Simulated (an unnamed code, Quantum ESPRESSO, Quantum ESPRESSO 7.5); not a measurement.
## The work function of Au(110), 7 layers, level by level

Aim: the work function of each face of Au(110), 7 layers, and how it moves with functional, pseudopotentials and boundary condition.

Program: Quantum ESPRESSO 7.5. Level of theory: plane-wave DFT, PBE, GBRV ultrasoft pseudopotentials (geometry and cross-check by the unnamed code with PAW datasets; geometry under PBE). Results are calculated unless marked as measured.

**What experiment says.**

“Anisotropic work function of elemental crystals” (2019, arxiv:1902.07811) quotes from earlier work for Au (clean (110) face, which reconstructs): work function (clean (110) face, which reconstructs) 5.16 eV.

## Step 1: Starting point

The cell holds 7 atoms: 7 Au. Its edges and angles: a = 4.080 Å, b = 2.885 Å, c = 24.655 Å, α = 90.0°, β = 90.0°, γ = 90.0°. It derives from Au. Vacuum lies along c.

## Step 2: Geometry from the unnamed code

A relaxation in the unnamed code fixes the structure of this slab for the runs on it.

File input.yaml:

```yaml
crystal:
  lattice:
    - [4.08, 0.0, 0.0]
    - [0.0, 2.8849956672, 0.0]
    - [0.0, 0.0, 24.6549870017]
  atoms:
    - { symbol: Au, position: [0.0, 0.0, 0.3244779646] }
    - { symbol: Au, position: [0.5, 0.5, 0.3829853097] }
    - { symbol: Au, position: [0.0, 0.0, 0.4414926549] }
    - { symbol: Au, position: [0.5, 0.5, 0.5] }
    - { symbol: Au, position: [0.0, 0.0, 0.5585073451] }
    - { symbol: Au, position: [0.5, 0.5, 0.6170146903] }
    - { symbol: Au, position: [0.0, 0.0, 0.6755220354] }
kpoints:
  mp_grid: { grid: [8, 8, 1] }
hamiltonian:
  xc: pbe
scf:
  occupations: { method: fermi_dirac, width: 0.1 }
  convergence: { dr2_threshold: 1.0e-08 }
efield:
  axis: 3
  dipole_correction: true
  ramp_position: 0.97
  ramp_width: 0.04
relax:
  f_tol: 0.01
  constraints: [{ sites: [2, 3, 4] }]
output:
  write_potential: true
  write_density: true
  volumetric_format: npy
```

Command:

```console
> dft run input.yaml --threads 4 --pin off --max-ram 8192MiB --backend cpu --events-out ev --progress --plain --runs-dir out
```

Numbers of over 12 decimals in the logs are rounded to 6 here.

Output:

```text
Engine: dft, x86_64-unknown-linux-gnu
Pseudopotentials: kind: paw
Pseudopotential: Au, paw, valence charge 19, recommended cutoff 420 eV (normal), Au.paw
Functional definition: PBE
  parameter kappa = 0.804
  parameter beta = 0.066725
  exchange = pbe_x(kappa = kappa, mu = beta*pi^2/3)
  correlation = pbe_c(beta = beta)
Crystal: 7 atoms, lattice volume = 290.208 Å³
Basis set: ecut = 420 eV, 5663 PW (Γ), exchange–correlation on 60×40×360 points (8 copies of the dense FFT grid, shifted against one another)
Bands: 80, of which v1, the nominal top of the filled ones, is band 67 counted from 1 (66 counted from 0)
Symmetry: 4 space group operations
k-points: 25 of 64
Non-local potential: Au, projectors of the file, l = 0: 3, l = 1: 2, l = 2: 2, l = 3: 1
PAW form: soft (Blöchl's): semilocal exchange-correlation on the pseudo side does not see the compensation charge
PAW one-centre angular grid: Au, 590 points (default); XC on 64 Gauss nodes
Initial density: superposition of atomic densities (neutral atoms: chi_scale 0, normalization atom), corrected by the library's trained network
Initial wavefunctions: pseudopotential atomic-orbital guess
Functional: x = pbe(κ = 0.804, μ = 0.219515), c = pbe(β = 0.066725)
SCF iter   1: F=—  HF=-92043.845848 eV  |F-HF|=—  |Δ(HF+E_count)|=         —  Δρ=2.74e-3  dr2=3.34e-1  ethr=1.77e-3  p=-0.000 e·Å  D=-1.53e-4 V/Å  ΔV_dip=0.00 eV  dr2_dipole=5.26e-6  V_vac-E_F(+/−)=4.50/4.50 eV  ⟨swp⟩=7.6  Hψ=8240  notcnv=0  defer=41
efield: sawtooth ramp at fractional position 0.9700 (set: `efield.ramp_position`, or a place that a band, a saddle search or an elastic batch's reference lends), width 0.0400; the density the first Hamiltonian is built on has a dipole p = -0.000 e·Å; the dipole correction subtracts the counter field D = -1.53e-4 V/Å, which shifts the + side's vacuum level by +0.00 eV against the − side's; the planar-averaged density in the ramp window peaks in size at 2.2e-5 e/Å³
preconditioner: auto → LDOS  [metal: Δε(μ)=0.010 eV  Ē_g=8.885 eV  σ=0.100 eV  W_gap=0.03  n_scr=62 (ndim 8)  ℏωp=19.1 eV  f_vac=0.538  D(μ)=2.71/eV (n_scr^D=10)  β→1.0]
SCF iter   2: F=—  HF=-92043.846474 eV  |F-HF|=—  |Δ(HF+E_count)|=   6.26e-4  Δρ=2.38e-3  dr2=5.66e-2  ethr=2.51e-4  p=0.000 e·Å  D=7.10e-5 V/Å  ΔV_dip=-0.00 eV  dr2_dipole=4.71e-7  V_vac-E_F(+/−)=5.03/5.03 eV  ⟨swp⟩=2.2  Hψ=3173  notcnv=0  defer=90
SCF iter   3: F=—  HF=-92043.837806 eV  |F-HF|=—  |Δ(HF+E_count)|=   8.67e-3  Δρ=5.44e-4  dr2=2.00e-3  ethr=4.26e-5  p=-0.000 e·Å  D=-3.60e-6 V/Å  ΔV_dip=0.00 eV  dr2_dipole=3.93e-8  V_vac-E_F(+/−)=4.88/4.88 eV  ⟨swp⟩=2.0  Hψ=2903  notcnv=0  defer=90
SCF iter   4: F=—  HF=-92043.837736 eV  |F-HF|=—  |Δ(HF+E_count)|=   6.99e-5  Δρ=1.94e-4  dr2=3.94e-4  ethr=1.50e-6  p=0.000 e·Å  D=3.31e-6 V/Å  ΔV_dip=-0.00 eV  dr2_dipole=3.71e-9  V_vac-E_F(+/−)=4.91/4.91 eV  ⟨swp⟩=2.6  Hψ=3567  notcnv=0  defer=90
SCF iter   5: F=—  HF=-92043.837704 eV  |F-HF|=—  |Δ(HF+E_count)|=   3.23e-5  Δρ=5.50e-5  dr2=1.52e-5  ethr=2.96e-7  p=0.000 e·Å  D=2.55e-6 V/Å  ΔV_dip=-0.00 eV  dr2_dipole=7.38e-10  V_vac-E_F(+/−)=4.91/4.91 eV  ⟨swp⟩=2.0  Hψ=2846  notcnv=0  defer=90
SCF iter   6: F=—  HF=-92043.837672 eV  |F-HF|=—  |Δ(HF+E_count)|=   3.20e-5  Δρ=1.73e-5  dr2=1.45e-6  ethr=1.14e-8  p=0.000 e·Å  D=2.66e-6 V/Å  ΔV_dip=-0.00 eV  dr2_dipole=4.21e-11  V_vac-E_F(+/−)=4.91/4.91 eV  ⟨swp⟩=2.8  Hψ=3408  notcnv=0  defer=90
SCF iter   7: F=—  HF=-92043.837693 eV  |F-HF|=—  |Δ(HF+E_count)|=   2.13e-5  Δρ=5.66e-6  dr2=8.44e-8  ethr=1.09e-9  p=0.000 e·Å  D=2.41e-6 V/Å  ΔV_dip=-0.00 eV  dr2_dipole=7.20e-12  V_vac-E_F(+/−)=4.91/4.91 eV  ⟨swp⟩=2.4  Hψ=2997  notcnv=0  defer=86
SCF iter   8: F=-92043.837694 eV  HF=-92043.837694 eV  |F-HF|=2.03e-8  |Δ(HF+E_count)|=   1.32e-7  Δρ=1.24e-6  dr2=4.30e-9  ethr=7.52e-12  p=0.000 e·Å  D=2.30e-6 V/Å  ΔV_dip=-0.00 eV  dr2_dipole=3.00e-13  V_vac-E_F(+/−)=4.91/4.91 eV  ⟨swp⟩=10.4  Hψ=14247  notcnv=0
SCF 1 converged in 8 iterations: F = -92043.837694 eV  dr2 = 4.30e-9
  greatest PAW one-centre occupation: 1.000 electrons in one spin orbital (limit 2), on the Au atom at site 5 (counted from 0), in its partial waves of l = 0
relax step   1: F+E_penalty+E_count = -92043.83769359 eV  Δ(F+E_penalty+E_count) = +0.000e0 eV  max|allowed force component| = 6.703e-1 eV/Å  Δτ_max = 0.0000 Å  (8 SCF iters, accepted)
Initial density: handed on by an earlier stage of this run
Initial wavefunctions: those handed on with the density
iter 1 solved again at ethr=7.57e-5 eV; its pass at ethr=3.10e-3 eV (dr2=1.01e-1 eV) is discarded
SCF iter   1: F=—  HF=-92043.970235 eV  |F-HF|=—  |Δ(HF+E_count)|=         —  Δρ=6.27e-3  dr2=1.06e-1  ethr=7.57e-5  p=-0.000 e·Å  D=-4.55e-6 V/Å  ΔV_dip=0.00 eV  dr2_dipole=9.91e-9  V_vac-E_F(+/−)=4.92/4.92 eV  ⟨swp⟩=1.9  Hψ=8195  notcnv=0  defer=78
efield: sawtooth ramp at fractional position 0.9700 (set: `efield.ramp_position`, or a place that a band, a saddle search or an elastic batch's reference lends), width 0.0400; the density the first Hamiltonian is built on has a dipole p = -0.000 e·Å; the dipole correction subtracts the counter field D = -4.55e-6 V/Å, which shifts the + side's vacuum level by +0.00 eV against the − side's; the planar-averaged density in the ramp window peaks in size at 5.2e-6 e/Å³
preconditioner: auto → LDOS  [metal: Δε(μ)=0.004 eV  Ē_g=8.850 eV  σ=0.100 eV  W_gap=0.01  n_scr=62 (ndim 8)  ℏωp=19.1 eV  f_vac=0.531  D(μ)=2.37/eV (n_scr^D=8)  β→1.0]
SCF iter   2: F=—  HF=-92043.977684 eV  |F-HF|=—  |Δ(HF+E_count)|=   7.45e-3  Δρ=3.87e-3  dr2=1.54e-1  ethr=7.57e-5  p=-0.000 e·Å  D=-2.07e-5 V/Å  ΔV_dip=0.00 eV  dr2_dipole=2.77e-7  V_vac-E_F(+/−)=4.82/4.81 eV  ⟨swp⟩=2.2  Hψ=3460  notcnv=0  defer=78
SCF iter   3: F=—  HF=-92043.948771 eV  |F-HF|=—  |Δ(HF+E_count)|=   2.89e-2  Δρ=7.88e-4  dr2=1.64e-3  ethr=7.57e-5  p=-0.000 e·Å  D=-5.01e-6 V/Å  ΔV_dip=0.00 eV  dr2_dipole=1.10e-8  V_vac-E_F(+/−)=4.91/4.91 eV  ⟨swp⟩=2.0  Hψ=3216  notcnv=0  defer=78
SCF iter   4: F=—  HF=-92043.948584 eV  |F-HF|=—  |Δ(HF+E_count)|=   1.87e-4  Δρ=3.55e-4  dr2=5.53e-4  ethr=1.23e-6  p=-0.000 e·Å  D=-2.14e-6 V/Å  ΔV_dip=0.00 eV  dr2_dipole=2.76e-9  V_vac-E_F(+/−)=4.90/4.90 eV  ⟨swp⟩=3.0  Hψ=3758  notcnv=0  defer=78
SCF iter   5: F=—  HF=-92043.948467 eV  |F-HF|=—  |Δ(HF+E_count)|=   1.17e-4  Δρ=8.24e-5  dr2=2.35e-5  ethr=4.16e-7  p=-0.000 e·Å  D=-1.80e-6 V/Å  ΔV_dip=0.00 eV  dr2_dipole=8.96e-10  V_vac-E_F(+/−)=4.91/4.91 eV  ⟨swp⟩=2.0  Hψ=2824  notcnv=0  defer=78
SCF iter   6: F=—  HF=-92043.948451 eV  |F-HF|=—  |Δ(HF+E_count)|=   1.57e-5  Δρ=1.97e-5  dr2=1.52e-6  ethr=1.77e-8  p=-0.000 e·Å  D=-1.47e-6 V/Å  ΔV_dip=0.00 eV  dr2_dipole=1.36e-10  V_vac-E_F(+/−)=4.91/4.91 eV  ⟨swp⟩=2.3  Hψ=3464  notcnv=0  defer=78
SCF iter   7: F=—  HF=-92043.948480 eV  |F-HF|=—  |Δ(HF+E_count)|=   2.93e-5  Δρ=4.47e-6  dr2=3.81e-8  ethr=1.14e-9  p=-0.000 e·Å  D=-1.30e-6 V/Å  ΔV_dip=0.00 eV  dr2_dipole=3.18e-12  V_vac-E_F(+/−)=4.91/4.91 eV  ⟨swp⟩=2.0  Hψ=2963  notcnv=0  defer=87
SCF iter   8: F=-92043.948480 eV  HF=-92043.948480 eV  |F-HF|=6.78e-9  |Δ(HF+E_count)|=   9.24e-8  Δρ=1.31e-6  dr2=4.28e-9  ethr=7.52e-12  p=-0.000 e·Å  D=-1.24e-6 V/Å  ΔV_dip=0.00 eV  dr2_dipole=1.83e-14  V_vac-E_F(+/−)=4.91/4.91 eV  ⟨swp⟩=10.2  Hψ=14066  notcnv=0
SCF 2 converged in 8 iterations: F = -92043.948480 eV  dr2 = 4.28e-9
  greatest PAW one-centre occupation: 1.000 electrons in one spin orbital (limit 2), on the Au atom at site 1 (counted from 0), in its partial waves of l = 0
relax step   2: F+E_penalty+E_count = -92043.94848049 eV  Δ(F+E_penalty+E_count) = -1.108e-1 eV  max|allowed force component| = 5.161e-2 eV/Å  Δτ_max = 0.1960 Å  (8 SCF iters, accepted)
SCF iter   1: F=—  HF=-92043.949518 eV  |F-HF|=—  |Δ(HF+E_count)|=         —  Δρ=5.83e-4  dr2=8.73e-4  ethr=6.27e-6  p=-0.000 e·Å  D=-2.16e-6 V/Å  ΔV_dip=0.00 eV  dr2_dipole=1.73e-10  V_vac-E_F(+/−)=4.91/4.91 eV  ⟨swp⟩=3.2  Hψ=4697  notcnv=0  defer=98
efield: sawtooth ramp at fractional position 0.9700 (set: `efield.ramp_position`, or a place that a band, a saddle search or an elastic batch's reference lends), width 0.0400; the density the first Hamiltonian is built on has a dipole p = -0.000 e·Å; the dipole correction subtracts the counter field D = -2.16e-6 V/Å, which shifts the + side's vacuum level by +0.00 eV against the − side's; the planar-averaged density in the ramp window peaks in size at 6.4e-6 e/Å³
preconditioner: auto → LDOS  [metal: Δε(μ)=0.015 eV  Ē_g=8.840 eV  σ=0.100 eV  W_gap=0.04  n_scr=62 (ndim 8)  ℏωp=19.1 eV  f_vac=0.531  D(μ)=2.39/eV (n_scr^D=8)  β→1.0]
SCF iter   2: F=—  HF=-92043.949603 eV  |F-HF|=—  |Δ(HF+E_count)|=   8.47e-5  Δρ=3.73e-4  dr2=1.37e-3  ethr=6.56e-7  p=-0.000 e·Å  D=-3.23e-6 V/Å  ΔV_dip=0.00 eV  dr2_dipole=3.67e-9  V_vac-E_F(+/−)=4.91/4.91 eV  ⟨swp⟩=2.5  Hψ=3689  notcnv=0  defer=97
SCF iter   3: F=—  HF=-92043.949359 eV  |F-HF|=—  |Δ(HF+E_count)|=   2.44e-4  Δρ=7.64e-5  dr2=1.40e-5  ethr=6.56e-7  p=-0.000 e·Å  D=-2.86e-6 V/Å  ΔV_dip=0.00 eV  dr2_dipole=1.58e-9  V_vac-E_F(+/−)=4.90/4.90 eV  ⟨swp⟩=2.0  Hψ=3070  notcnv=0  defer=97
SCF iter   4: F=—  HF=-92043.949318 eV  |F-HF|=—  |Δ(HF+E_count)|=   4.09e-5  Δρ=3.62e-5  dr2=5.83e-6  ethr=1.05e-8  p=-0.000 e·Å  D=-1.91e-6 V/Å  ΔV_dip=0.00 eV  dr2_dipole=4.10e-11  V_vac-E_F(+/−)=4.91/4.91 eV  ⟨swp⟩=3.0  Hψ=3887  notcnv=0  defer=97
SCF iter   5: F=—  HF=-92043.949344 eV  |F-HF|=—  |Δ(HF+E_count)|=   2.52e-5  Δρ=1.01e-5  dr2=4.27e-7  ethr=4.38e-9  p=-0.000 e·Å  D=-1.75e-6 V/Å  ΔV_dip=0.00 eV  dr2_dipole=9.05e-14  V_vac-E_F(+/−)=4.90/4.90 eV  ⟨swp⟩=2.0  Hψ=2720  notcnv=0  defer=97
SCF iter   6: F=—  HF=-92043.949344 eV  |F-HF|=—  |Δ(HF+E_count)|=   5.92e-8  Δρ=2.03e-6  dr2=1.54e-8  ethr=3.21e-10  p=-0.000 e·Å  D=-1.75e-6 V/Å  ΔV_dip=0.00 eV  dr2_dipole=9.70e-14  V_vac-E_F(+/−)=4.90/4.90 eV  ⟨swp⟩=2.0  Hψ=2953  notcnv=0  defer=97
SCF iter   7: F=-92043.949344 eV  HF=-92043.949344 eV  |F-HF|=6.98e-10  |Δ(HF+E_count)|=   1.25e-8  Δρ=4.22e-7  dr2=6.75e-10  ethr=7.52e-12  p=-0.000 e·Å  D=-1.75e-6 V/Å  ΔV_dip=0.00 eV  dr2_dipole=7.25e-17  V_vac-E_F(+/−)=4.90/4.90 eV  ⟨swp⟩=9.9  Hψ=13403  notcnv=0
SCF 3 converged in 7 iterations: F = -92043.949344 eV  dr2 = 6.75e-10
relax step   3: F+E_penalty+E_count = -92043.94934364 eV  Δ(F+E_penalty+E_count) = -8.631e-4 eV  max|allowed force component| = 1.109e-3 eV/Å  Δτ_max = 0.0178 Å  (7 SCF iters, accepted)
NSCF: frozen V_eff on 25 k-points
the band table was solved once a step of the walk had ended and its energy, with any forces and stress, was formed, with the checks that follow a solve (9927 applications of the Hamiltonian). They found nothing against the state; the energy, forces and stress were not computed again (output.eigenvalues in the input reference)
WARN: The output density's exchange-correlation potential varies sharply where the density is thin. Do not read a vacuum level from v_tot or v_xc, or from such a field of the output density. On a cell that repeats whose density bears no net charge and no dipole along the vacuum's axis use v_es (v_loc + v_h of the components); under efield.dipole_correction with no amplitude use v_es + v_field, which holds any externa [...]
SCF converged after 7 iterations
Free energy (F): -92043.949344 eV
Harris-Foulkes:  -92043.949344 eV  (|F-HF|=6.98e-10)
Internal energy: -92043.871871 eV  (E = F + TS)
E sigma→0 (E₀):  -92043.910607 eV
Entropy (-TS):   -0.077473 eV (-11.068 meV/atom)
Fermi energy:    5.550340 eV
Dipole field:    D = -0.000002 V/Å  (p = -0.000003 e·Å, saw-weighted, corrected)
Work function:   Φ+ = 4.9048 eV   Φ− = 4.9048 eV
Levels:          The Fermi level and band energies are counted from a zero that moves with the ramp; work functions are not
--- Per-component energies (eV) ---
  E_band       = -3412.657107
  E_kinetic    = 4231.014852
  E_local      = -200285.156481  (includes V_loc(G=0)·N_el)
  E_nonlocal   = 521.124575
  E_hartree    = 98287.558344
  E_xc         = -1592.359048
  E_vxc        = -1921.303264  (∫ρ·V_xc dr)
  E_paw        = -67948.377587  (= ΣΔE_a)
  E_vpaw       = -2533.472821  (= ΣTr[D̂ρ^β])
  E_aug_tail   = 0.010131  (compensation charges beyond the density's cutoff)
  E_efield     = 0.000000  (sawtooth field / dipole correction)
  E_vefield    = 0.000058  (∫n·V_field dr)
  E_ewald      = 74742.313343
  E_smearing   = -0.077473  (= −TS)
  E_closure    = 0.000000  (closes the sum)
  Σ components = -92043.949344   (vs F -92043.949344, Δ=0.00e0)
--- Forces (eV/Å), atoms counted from 1 ---
  atom   1  Au     0.00000000    -0.00000000    -0.00002891
  atom   2  Au     0.00000000     0.00000000    -0.00110869
  atom   3  Au     0.00000000     0.00000000    -0.34827026
  atom   4  Au     0.00000000    -0.00000000    -0.00000012
  atom   5  Au    -0.00000000     0.00000000     0.34827037
  atom   6  Au    -0.00000000    -0.00000000     0.00110879
  atom   7  Au    -0.00000000     0.00000000     0.00002893
  max |Σ_I F_I| component: 1.19e-7 eV/Å
--- Band table (eV; the first three rows and the last of 25) ---
  k-point 0: bands = [... 63 lower, 3.5364, 3.8325, 3.9395, 4.2195, 5.5870, 7.6892, 7.8306, 9.5139, ... 9 higher]
  k-point 1: bands = [... 63 lower, 3.5242, 3.7003, 3.9392, 4.3907, 5.9502, 8.1780, 8.6648, 9.8325, ... 9 higher]
  k-point 2: bands = [... 63 lower, 3.5658, 3.8216, 3.9185, 4.8864, 6.8682, 9.0445, 9.8453, 10.7383, ... 9 higher]
  k-point 24: bands = [... 63 lower, 5.6574, 5.8179, 7.4652, 7.6672, 8.6366, 8.7495, 8.8302, 8.9362, ... 9 higher]
--- Relaxed structure (3 steps of the walk, 3 accepted, 0 SCFs on fresh bases) ---
  F+E_penalty+E_count = -92043.94934364 eV   max|allowed force component| = 1.109e-3 eV/Å
  atoms:
    - { symbol: Au, position: [1.147500373156736e-18, 0, 0.321057] }
    - { symbol: Au, position: [0.500000, 0.5, 0.375757] }
    - { symbol: Au, position: [0.0, 0.0, 0.441493] }
    - { symbol: Au, position: [0.500000, 0.5, 0.5] }
    - { symbol: Au, position: [0.0, 0.0, 0.5585073451] }
    - { symbol: Au, position: [0.500000, 0.5, 0.624243] }
    - { symbol: Au, position: [-1.1474997170170326e-18, 0, 0.678943] }
```

The job ended after 37 s (4 threads of Intel Xeon Platinum 8259CL at 2.50GHz (Skylake/Cascade Lake), shared host; peak memory 1 GiB; 2.3 min of CPU time).

Relaxation path:

```
step  energy less that of the first step (eV)  largest force component (eV/Å)
   1                                   0.0000                          0.6703
   2                                  -0.1108                          0.0516
   3                                  -0.1116                          0.0011
```

Forces are held to the 4 operations that the run works with; a distortion that breaks them can't arise in this run.

The atoms that moved most (Å):

```
atom     dx     dy      dz  length
 Au2  0.000  0.000  -0.178   0.178
 Au6  0.000  0.000   0.178   0.178
 Au1  0.000  0.000  -0.084   0.084
 Au7  0.000  0.000   0.084   0.084
```

The relaxation lowers the energy by 16 meV an atom. Held were the atoms numbered 3, 4 and 5; the forces quoted are those on the free ones.

Read from the output:

```
free energy                     : -92043.9493 eV
energy at zero smearing         : -92043.9106 eV
smearing term TS                : 0.07747 eV
Fermi energy                    : 5.550 eV
symmetry operations             : 4
work function of the upper face : 4.905 eV
work function of the lower face : 4.905 eV
dipole along the normal         : -2.83e-6 e·Å
```

(Part 1 of 6 ends here.)

[Logs are printed without paths, hosts, clocks, repeated set-up lines and the standing remarks that a program may print on its own settings, such as how far it seeks lower states.]

[Hosts, paths, dates, database ids (printed as entryN), source tags and the programs' standing remarks are cut or masked in the printed files.]

[Maps of the electrostatic potential energy from the unnamed code leave out the sawtooth potential of an applied field or a dipole correction, so their vacuum need not be flat; planar profiles and work functions include it.]
